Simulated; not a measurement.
## TaC (Fm-3m): optical mode 1 T1u, singlet against strain, fitted and tested on a withheld row

The database entry behind the starting cell differs from later determinations by our own check (0.1 to 0.3 % short, probably kX units), so it need not match the best structure at ambient conditions.

System: TaC (Fm-3m), 1 C and 1 Ta in the cell. From the study “TaC (Fm-3m) under uniaxial strain along [001]”.

Method: DFT LDA, scalar-relativistic, plane waves, PAW; PAW set soft_1. Settings shared by all rows: cutoff 420 eV, 16×16×16 k-mesh. These are harmonic frequencies at zero temperature: anharmonic shifts, linewidths and thermal expansion are left out. Spin-orbit coupling is left out, which can matter for the heavy elements here. The runs are without spin polarisation, although the cell has an odd electron count. The PAW files were made for PBE; the program adapts parts of them to the functional of the run, but their partial waves stay those of PBE, an approximation that was not tested in this session. Only the zone centre was solved, so an instability at another wavevector cannot show here.

Optical modes are counted from below at rest and tracked from member to member by their patterns, and modes that stay within 0.3 cm⁻¹ of each other stand once; labels, where given, are those at rest; the edges not held and the atoms are relaxed in each cell; all runs use 16×16×16 k points and Methfessel-Paxton smearing of 0.2 eV.

Results; the value marked ? is withheld:

| strain (%) | optical mode 1 T1u, singlet (cm⁻¹) |
| --- | --- |
| -4 | 720.2 |
| -3 | 684.2 |
| -2 | 648.1 |
| -1 | 611.4 |
| 0 | ? |
| 1 | 536.1 |
| 2 | 498.4 |
| 3 | 463.4 |
| 4 | 430.5 |

Q: Fit the rows given and predict the optical mode 1 T1u, singlet at strain = 0 %.

**Law.** A mode that keeps its pattern shifts smoothly with strain, linearly at first; a cubic holds the slope and its change. In symbols, ω = c0 + c1 x + c2 x² + c3 x³, x in %, with optical mode 1 T1u, singlet in cm⁻¹.

**Fit.** Least squares on 8 rows gives c0 = 573.141, c1 = -37.727, c2 = 0.11957 and c3 = 0.095623.

| strain (%) | computed | fit | computed − fit |
| --- | --- | --- | --- |
| -4 | 720.2 | 719.84 | 0.36 |
| -3 | 684.2 | 684.82 | -0.62 |
| -2 | 648.1 | 648.31 | -0.21 |
| -1 | 611.4 | 610.89 | 0.51 |
| 1 | 536.1 | 535.63 | 0.47 |
| 2 | 498.4 | 498.93 | -0.53 |
| 3 | 463.4 | 463.62 | -0.22 |
| 4 | 430.5 | 430.27 | 0.23 |

At zero strain the mode shifts by -37.7 cm⁻¹, or -6.58 %, for each percent of strain.

**Prediction.** At strain = 0 % the law predicts 573.14 cm⁻¹. The computed value is 574.3 cm⁻¹, 1.16 above the prediction (0.2 % of it). The row lies between fitted rows, so this is an interpolation. The miss is 2.8 times the rms residual of the fit, 0.42.

Wall times in the study that this comes from, which may hold more runs than are used here (LDA, TaC, 2 atoms, k-mesh 16×16×16, cutoff 420 eV), all on 4 threads of Arm Neoverse V1, shared host:

| run | runs | wall time |
| --- | --- | --- |
| cell relaxation | 10 | 2.9 to 6.2 s each |
| DFPT phonons | 9 | 8.4 to 21 s each |

[Hosts, paths, dates, database ids (printed as entryN), source tags and the programs' standing remarks are cut or masked in the printed files.]
